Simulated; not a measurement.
## LaHO2 (P2_1/m): relaxation for a chemical potential

A reference phase for chemical potentials: LaHO2 (P2_1/m).

Program: an electronic-structure code. Level of theory: plane-wave PAW DFT, PBEsol; relaxation of a reference phase for chemical potentials; PAW set soft_1. Results are calculated unless marked as measured.

## (1) The starting structure

Symmetry: P2_1/m, No. 11, monoclinic system. Conventional cell: a = 4.441 Å, b = 3.935 Å, c = 6.414 Å, α = 90.00°, β = 107.49°, γ = 90.00°. La has 7 O at 2.40 to 2.63 Å and 2 H at 3.05 Å nearest. Nearest to H lie 3 O at 0.97 to 2.55 Å and 2 H at 2.21 Å and 2 La at 3.05 Å. Nearest to O lie 4 La at 2.40 to 2.43 Å. Nearest to O lie 3 H at 0.97 to 2.55 Å and 3 La at 2.55 to 2.63 Å. Farther neighbours and most contacts between anions are not listed.

## (2) Reference phase

Cell and atoms are relaxed together, until forces and stress fall under their thresholds.

Input file pbesol/input.yaml:

```yaml
crystal:
  lattice:
    - [4.4413501, 0.0, 0.0]
    - [0.0, 3.9349934, 0.0]
    - [-1.9279162, 0.0, 6.1174763]
  atoms:
    - { symbol: La, position: [0.3309034, 0.75, 0.69321076] }
    - { symbol: La, position: [0.6690966, 0.25, 0.30678924] }
    - { symbol: H, position: [0.01851681, 0.25, 0.92719945] }
    - { symbol: H, position: [0.98148319, 0.75, 0.07280055] }
    - { symbol: O, position: [0.24012037, 0.25, 0.46200053] }
    - { symbol: O, position: [0.75987963, 0.75, 0.53799947] }
    - { symbol: O, position: [0.24069701, 0.25, 0.93934719] }
    - { symbol: O, position: [0.75930299, 0.75, 0.06065281] }
basis:
  ecutwfc: 420
  xc_grid: 2
hamiltonian:
  xc: pbesol
  pseudopotentials: { kind: paw, paw: { folder: soft_1 }, xc_functional: pbe }
kpoints:
  mp_grid: { grid: [6, 7, 5] }
scf:
  occupations: { method: fermi_dirac, width: 0.01 }
  max_iter: 150
output:
  forces: true
  stress: true
relax:
  f_tol: 0.01
  max_steps: 60
  cell: {}
checkpoint:
  write: "../pbesol.run"
  compress: false
  write_wavefunctions: false
  write_every: 100000
```

The run is started by

```bash
dft run input.yaml --threads 4 --pin off --max-ram 6594MiB --backend cpu --events-out ev --progress --plain --runs-dir out
```

Numbers of over 12 decimals in the logs are rounded to 6 here.

The program printed:

```text
[... repeated set-up lines and file paths are left out, and long positions are rounded to six places ...]
Engine: dft, x86_64-unknown-linux-gnu
Pseudopotentials: kind: paw
Pseudopotential: La, paw, valence charge 11, recommended cutoff 420 eV (normal), soft_1/La.paw
Pseudopotential: H, paw, valence charge 1, recommended cutoff 420 eV (normal), soft_1/H.paw
Pseudopotential: O, paw, valence charge 6, recommended cutoff 420 eV (normal), soft_1/O.paw
Functional definition: PBEsol
  exchange = pbesol_x
  correlation = pbesol_c
Crystal: 8 atoms, lattice volume = 106.913 Å³
Basis set: ecut = 420 eV, 2099 PW (Γ), exchange–correlation on 60×54×90 points (8 copies of the dense FFT grid, shifted against one another)
Bands: 32, of which v1, the nominal top of the filled ones, is band 24 counted from 1 (23 counted from 0)
Symmetry: 4 space group operations
Space group: P21/m (ITA 11), of the structure as read, at distance tolerance 4.7e-5 Å
k-points: 64 of 210
Non-local potential: La, projectors of the file, l = 0: 3, l = 1: 2, l = 2: 2, l = 3: 3
Non-local potential: H, projectors of the file, l = 0: 2, l = 1: 1
Non-local potential: O, projectors of the file, l = 0: 2, l = 1: 2, l = 2: 1
PAW form: soft (Blöchl's): semilocal exchange-correlation on the pseudo side does not see the compensation charge
PAW frozen core: La, regenerated for the run's functional, and the local potential with it (the file was generated under x = pbe(κ = 0.804, μ = 0.219515), c = pbe(β = 0.066725))
PAW frozen core: O, regenerated for the run's functional, and the local potential with it (the file was generated under x = pbe(κ = 0.804, μ = 0.219515), c = pbe(β = 0.066725))
PAW one-centre angular grid: La, 590 points (default); XC on 64 Gauss nodes
PAW one-centre angular grid: H, 110 points (default); XC on 64 Gauss nodes
PAW one-centre angular grid: O, 110 points (default); XC on 64 Gauss nodes
Initial density: superposition of atomic densities (chi_scale 0.1, normalization cell, long waves kept (reshape's long-wave potential 0.05 eV rms))
Initial wavefunctions: pseudopotential atomic-orbital guess
Functional: x = pbesol(κ = 0.804, μ = 0.123457), c = pbesol(β = 0.046)
SCF iter   1: F=—  HF=-14610.645482 eV  |F-HF|=—  |Δ(HF+E_count)|=         —  Δρ=5.98e-2  dr2=7.72e0  ethr=3.10e-3  ⟨swp⟩=5.2  Hψ=8436  notcnv=0
preconditioner: auto → Resta (q_TF=auto, 2.387 Å⁻¹)  ε∞=5.6  [insulator: Δε(μ)=2.409 eV  Ē_g=11.122 eV  σ=0.010 eV  W_gap=1.00  n_scr=26 (ndim 8)  ℏωp=23.8 eV  f_vac=0.000  D(μ)=0.00/eV (n_scr^D=0)  ε∞_Penn≈5.6]
SCF iter   2: F=—  HF=-14609.188196 eV  |F-HF|=—  |Δ(HF+E_count)|=    1.46e0  Δρ=3.32e-2  dr2=2.54e0  ethr=3.10e-3  ⟨swp⟩=6.0  Hψ=5123  notcnv=0  defer=185
SCF iter   3: F=—  HF=-14608.618440 eV  |F-HF|=—  |Δ(HF+E_count)|=   5.70e-1  Δρ=2.75e-2  dr2=9.00e-1  ethr=3.10e-3  ⟨swp⟩=5.3  Hψ=5158  notcnv=0  defer=197
SCF iter   4: F=—  HF=-14608.388333 eV  |F-HF|=—  |Δ(HF+E_count)|=   2.30e-1  Δρ=5.58e-3  dr2=6.95e-2  ethr=1.88e-3  ⟨swp⟩=6.7  Hψ=4261  notcnv=0  defer=210
SCF iter   5: F=—  HF=-14608.390576 eV  |F-HF|=—  |Δ(HF+E_count)|=   2.24e-3  Δρ=4.21e-3  dr2=1.49e-2  ethr=1.45e-4  ⟨swp⟩=6.8  Hψ=5665  notcnv=0  defer=216
SCF iter   6: F=—  HF=-14608.392863 eV  |F-HF|=—  |Δ(HF+E_count)|=   2.29e-3  Δρ=1.88e-3  dr2=2.96e-3  ethr=3.11e-5  ⟨swp⟩=3.7  Hψ=3874  notcnv=0  defer=212
SCF iter   7: F=—  HF=-14608.393886 eV  |F-HF|=—  |Δ(HF+E_count)|=   1.02e-3  Δρ=3.72e-4  dr2=1.64e-4  ethr=6.16e-6  ⟨swp⟩=5.0  Hψ=3568  notcnv=0  defer=208
SCF iter   8: F=—  HF=-14608.394091 eV  |F-HF|=—  |Δ(HF+E_count)|=   2.06e-4  Δρ=9.42e-5  dr2=9.29e-6  ethr=3.42e-7  ⟨swp⟩=3.4  Hψ=3792  notcnv=0  defer=208
SCF iter   9: F=—  HF=-14608.394103 eV  |F-HF|=—  |Δ(HF+E_count)|=   1.14e-5  Δρ=1.77e-5  dr2=5.08e-7  ethr=1.94e-8  ⟨swp⟩=2.7  Hψ=3707  notcnv=0  defer=208
SCF iter  10: F=-14608.394103 eV  HF=-14608.394103 eV  |F-HF|=1.74e-8  |Δ(HF+E_count)|=   6.30e-7  Δρ=3.87e-6  dr2=2.20e-8  ethr=2.08e-10  ⟨swp⟩=5.5  Hψ=7992  notcnv=0
SCF 1 converged in 10 iterations: F = -14608.394103 eV  dr2 = 2.20e-8
  greatest PAW one-centre occupation: 0.972 electrons in one spin orbital (limit 2), on the La atom at site 1 (counted from 0), in its partial waves of l = 0
relax step   1: F+E_penalty+E_count = -14608.39410346 eV  Δ(F+E_penalty+E_count) = +0.000e0 eV  max|allowed force component| = 5.625e-1 eV/Å  Δτ_max = 0.0000 Å  P = -1.929 GPa  Ω = 106.913 Å³  (10 SCF iters, dr2 threshold 1.00e-7 eV, accepted)
[... the SCF cycles and remarks between the steps are left out from here to the last step ...]
relax step   2: F+E_penalty+E_count = -14608.37447423 eV  Δ(F+E_penalty+E_count) = +1.963e-2 eV  max|allowed force component| = 2.646e-1 eV/Å  Δτ_max = 0.0687 Å  P = +4.161 GPa  Ω = 101.802 Å³  energy of the carried Pulay correction = +1.078e-2 eV  (7 SCF iters, dr2 threshold 8.00e-7 eV, rejected (line search))
relax step   3: F+E_penalty+E_count = -14608.41983363 eV  Δ(F+E_penalty+E_count) = -2.573e-2 eV  max|allowed force component| = 1.395e-1 eV/Å  Δτ_max = 0.0297 Å  P = +0.087 GPa  Ω = 104.488 Å³  energy of the carried Pulay correction = +5.048e-3 eV  (10 SCF iters, accepted)
relax step   4: F+E_penalty+E_count = -14608.42026369 eV  Δ(F+E_penalty+E_count) = -4.301e-4 eV  max|allowed force component| = 9.502e-2 eV/Å  Δτ_max = 0.0061 Å  P = +0.021 GPa  Ω = 104.551 Å³  energy of the carried Pulay correction = +4.915e-3 eV  (5 SCF iters, dr2 threshold 8.00e-7 eV, accepted)
relax step   5: F+E_penalty+E_count = -14608.42065112 eV  Δ(F+E_penalty+E_count) = -3.874e-4 eV  max|allowed force component| = 2.240e-2 eV/Å  Δτ_max = 0.0126 Å  P = +0.071 GPa  Ω = 104.692 Å³  energy of the carried Pulay correction = +4.619e-3 eV  (5 SCF iters, dr2 threshold 5.64e-7 eV, accepted)
relax step   6: F+E_penalty+E_count = -14608.42078538 eV  Δ(F+E_penalty+E_count) = -1.343e-4 eV  max|allowed force component| = 2.784e-3 eV/Å  Δτ_max = 0.0051 Å  P = -0.002 GPa  Ω = 104.686 Å³  energy of the carried Pulay correction = +4.632e-3 eV  (5 SCF iters, dr2 threshold 5.65e-8 eV, accepted)
relax step   7: F+E_penalty+E_count = -14608.41672239 eV  Δ(F+E_penalty+E_count) = +4.063e-3 eV  max|allowed force component| = 2.858e-3 eV/Å  Δτ_max = 0.0000 Å  P = -0.076 GPa  Ω = 104.686 Å³  stress off target by 1.15e-1 GPa  SCF on the basis re-selected at this cell (its energy is not comparable with the rows above)  (6 SCF iters)
relax step   8: F+E_penalty+E_count = -14608.41691324 eV  Δ(F+E_penalty+E_count) = -1.909e-4 eV  max|allowed force component| = 1.406e-2 eV/Å  Δτ_max = 0.0049 Å  P = +0.016 GPa  Ω = 104.572 Å³  energy of the carried Pulay correction = +2.225e-4 eV  (6 SCF iters, dr2 threshold 3.29e-8 eV, rejected (line search))
relax step   9: F+E_penalty+E_count = -14608.41687033 eV  Δ(F+E_penalty+E_count) = -1.479e-4 eV  max|allowed force component| = 4.494e-3 eV/Å  Δτ_max = 0.0017 Å  P = -0.016 GPa  Ω = 104.624 Å³  energy of the carried Pulay correction = +1.145e-4 eV  (8 SCF iters, accepted)
iter 1 solved again at ethr=8.54e-8 eV; its pass at ethr=3.10e-3 eV (dr2=4.10e-5 eV) is discarded
SCF iter   1: F=—  HF=-14608.416737 eV  |F-HF|=—  |Δ(HF+E_count)|=         —  Δρ=5.05e-6  dr2=3.47e-9  ethr=8.54e-8  ⟨swp⟩=4.8  Hψ=18368  notcnv=0
eigensolver tolerance schedule: the retry pair's looser diagonalisation over-reported the residual by 11816.48 of it (diagonalisation noise at 0.48 of the residual, at the tolerance the schedule requests for it); [...]
SCF iter   2: F=—  HF=-14608.416748 eV  |F-HF|=—  |Δ(HF+E_count)|=   1.06e-5  Δρ=2.60e-6  dr2=1.01e-9  ethr=7.23e-12  ⟨swp⟩=3.8  Hψ=5388  notcnv=0
SCF iter   3: F=—  HF=-14608.416748 eV  |F-HF|=—  |Δ(HF+E_count)|=   2.33e-9  Δρ=8.79e-7  dr2=4.40e-10  ethr=2.10e-12  ⟨swp⟩=2.0  Hψ=3456  notcnv=0
SCF iter   4: F=-14608.416748 eV  HF=-14608.416748 eV  |F-HF|=1.27e-11  |Δ(HF+E_count)|=  3.64e-11  Δρ=1.63e-7  dr2=8.60e-12  ethr=1.00e-12  ⟨swp⟩=3.9  Hψ=9072  notcnv=0
SCF 10 converged in 4 iterations: F = -14608.416748 eV  dr2 = 8.60e-12
relax step  10: F+E_penalty+E_count = -14608.41674770 eV  Δ(F+E_penalty+E_count) = +1.226e-4 eV  max|allowed force component| = 4.524e-3 eV/Å  Δτ_max = 0.0000 Å  P = -0.017 GPa  Ω = 104.624 Å³  stress off target by 2.52e-2 GPa  SCF on the basis re-selected at this cell (its energy is not comparable with the rows above)  (4 SCF iters)
basis re-selected at this cell: Δ(F+E_penalty+E_count) = +1.226e-4 eV, ΔP = -0.001 GPa vs the last step (what re-selecting the basis moved, of the pressure what is left beyond the Pulay correction that the steps carried, after the strain that the cell walked [...]
SCF converged after 4 iterations
Free energy (F): -14608.416748 eV
Harris-Foulkes:  -14608.416748 eV  (|F-HF|=1.27e-11)
Internal energy: -14608.416748 eV  (E = F + TS)
E sigma→0 (E₀):  -14608.416748 eV
Fermi energy:    9.246607 eV
--- Per-component energies (eV) ---
  E_band       = -103.362329
  E_kinetic    = 1076.032807
  E_local      = -2146.624785  (includes V_loc(G=0)·N_el)
  E_nonlocal   = 389.645742
  E_hartree    = 790.065851
  E_xc         = -586.746811
  E_vxc        = -678.464263  (∫ρ·V_xc dr)
  E_paw        = -11287.121147  (= ΣΔE_a)
  E_vpaw       = -324.084535  (= ΣTr[D̂ρ^β])
  E_aug_tail   = 0.001059  (compensation charges beyond the density's cutoff)
  E_ewald      = -2844.148688
  E_core_change = 0.479224  (= ΣΔE_core)
  E_smearing   = -0.000000  (= −TS)
  E_closure    = -0.000000  (closes the sum)
  Σ components = -14608.416748   (vs F -14608.416748, Δ=0.00e0)
--- Forces (eV/Å), atoms counted from 1 ---
  atom   1  La     0.00120879     0.00000000    -0.00343101
  atom   2  La    -0.00120879     0.00000000     0.00343101
  atom   3  H     -0.00452423    -0.00000000    -0.00164501
  atom   4  H      0.00452423     0.00000000     0.00164501
  atom   5  O      0.00189622     0.00000000    -0.00101009
  atom   6  O     -0.00189622     0.00000000     0.00101009
  atom   7  O      0.00141150     0.00000000     0.00104348
  atom   8  O     -0.00141150     0.00000000    -0.00104348
  max |Σ_I F_I| component: 1.08e-18 eV/Å
--- Stress (GPa, compression-positive) ---
       -0.020978       0.000000       0.008598
        0.000000      -0.025250       0.000000
        0.008598       0.000000      -0.004072
  P = ⅓ Tr σ = -0.0168 GPa (-0.168 kbar)
--- Relaxed structure (8 steps of the walk, 6 accepted, 2 SCFs on fresh bases) ---
  F+E_penalty+E_count = -14608.41674770 eV   max|allowed force component| = 4.524e-3 eV/Å   (the final SCF, on the basis selected at the relaxed cell)
  cell:  # Å, volume = 104.6243 Å³
    - [4.408205, 2.8226109205881926e-18, 0.012712]
    - [2.5008060822051515e-18, 3.900831, -4.725063921571268e-18]
    - [-1.896019, -8.570995599418066e-18, 6.078876]
  atoms:
    - { symbol: La, position: [0.329825, 0.75, 0.693467] }
    - { symbol: La, position: [0.670175, 0.25, 0.306533] }
    - { symbol: H, position: [0.017048, 0.25, 0.932279] }
    - { symbol: H, position: [0.982952, 0.75, 0.067721] }
    - { symbol: O, position: [0.240456, 0.25, 0.462729] }
    - { symbol: O, position: [0.759544, 0.75, 0.537271] }
    - { symbol: O, position: [0.241765, 0.25, 0.941045] }
    - { symbol: O, position: [0.758235, 0.75, 0.058955] }
```

Wall time 25 s (4 threads of Intel Xeon Platinum 8375C at 2.90GHz (Ice Lake), shared host); peak memory 0.62 GiB.

Step by step:

| step | energy less that of the first step (eV) | largest force component (eV/Å) | pressure (GPa) | volume (Å³) |
| --- | --- | --- | --- | --- |
| 1 | 0.0000 | 0.5625 | -1.93 | 106.91 |
| 2 | 0.0196 | 0.2646 | 4.16 | 101.80 |
| 3 | -0.0257 | 0.1395 | 0.09 | 104.49 |
| 4 | -0.0262 | 0.0950 | 0.02 | 104.55 |
| 5 | -0.0265 | 0.0224 | 0.07 | 104.69 |
| 6 | -0.0267 | 0.0028 | 0.00 | 104.69 |
| 7 | -0.0226 | 0.0029 | -0.08 | 104.69 |
| 8 | -0.0228 | 0.0141 | 0.02 | 104.57 |
| 9 | -0.0228 | 0.0045 | -0.02 | 104.62 |
| 10* | -0.0226 | 0.0045 | -0.02 | 104.62 |

Relaxation steps marked * repeat the geometry before them on a plane-wave basis chosen anew for their cell, so energy and pressure can jump there. The log counts 2 steps on a newly chosen plane-wave basis, not all of them marked here; energy and pressure can jump at such steps. Relaxation steps 2, 8 were tried and not accepted.

Forces are held to the 4 operations that the run works with; a distortion that breaks them can't arise in this run.

| cell as run | before | after | change |
| --- | --- | --- | --- |
| a (Å) | 4.441 | 4.408 | -0.7 % |
| b (Å) | 3.935 | 3.901 | -0.9 % |
| c (Å) | 6.414 | 6.368 | -0.7 % |
| β (°) | 107.49 | 107.16 | -0.3 % |
| volume (Å³/atom) | 13.36 | 13.08 | -2.1 % |

The atoms that moved most (Å, as changes of fractional coordinates times the final cell):

```
atom      dx     dy      dz  length
  H4   0.016  0.000  -0.031   0.035
  H3  -0.016  0.000   0.031   0.035
  O7   0.001  0.000   0.010   0.010
  O8  -0.001  0.000  -0.010   0.010
 La1  -0.005  0.000   0.002   0.005
 La2   0.005  0.000  -0.002   0.005
```

Final coordinates:

```
La H O
1.0
     4.40820    0.00000    0.01271
     0.00000    3.90083    0.00000
    -1.89602    0.00000    6.07888
La H O
2 2 4
Direct
  0.32982 0.75000 0.69347
  0.67018 0.25000 0.30653
  0.01705 0.25000 0.93228
  0.98295 0.75000 0.06772
  0.24046 0.25000 0.46273
  0.75954 0.75000 0.53727
  0.24176 0.25000 0.94105
  0.75824 0.75000 0.05895
```

Numbers from this step:

| Property | Result |
| --- | --- |
| energy per atom on the program's zero | -1826.0521 eV |

The relaxation ends with a largest force component of 0.0045 eV/Å and a pressure of -0.02 GPa.

## (3) Results

```
formation energy from La (dhcp), H (H2 molecule) and O (O2 molecule) : -2.636 eV/atom
volume per atom, start and end                                       : 13.36 and 13.08 Å³
cell vectors at the end, lengths                                     : 4.408, 3.901, 6.368 Å
```

What this shows: The cell shrank by 2.1 % in volume. First to last step the energy falls by 0.023 eV, across changes of basis; the largest move, 0.035 Å, is that of H4 and 1 other atom alike. The energy per atom is on the program's own zero and has a meaning only in differences between runs alike.

[Logs are printed without paths, hosts, clocks, repeated set-up lines and the standing remarks that a program may print on its own settings, such as how far it seeks lower states.]

[Elemental Th, Pa, Ac and Ra were run at their measured lattice, without relaxation.]

[Hosts, paths, dates, database ids (printed as entryN), source tags and the programs' standing remarks are cut or masked in the printed files.]
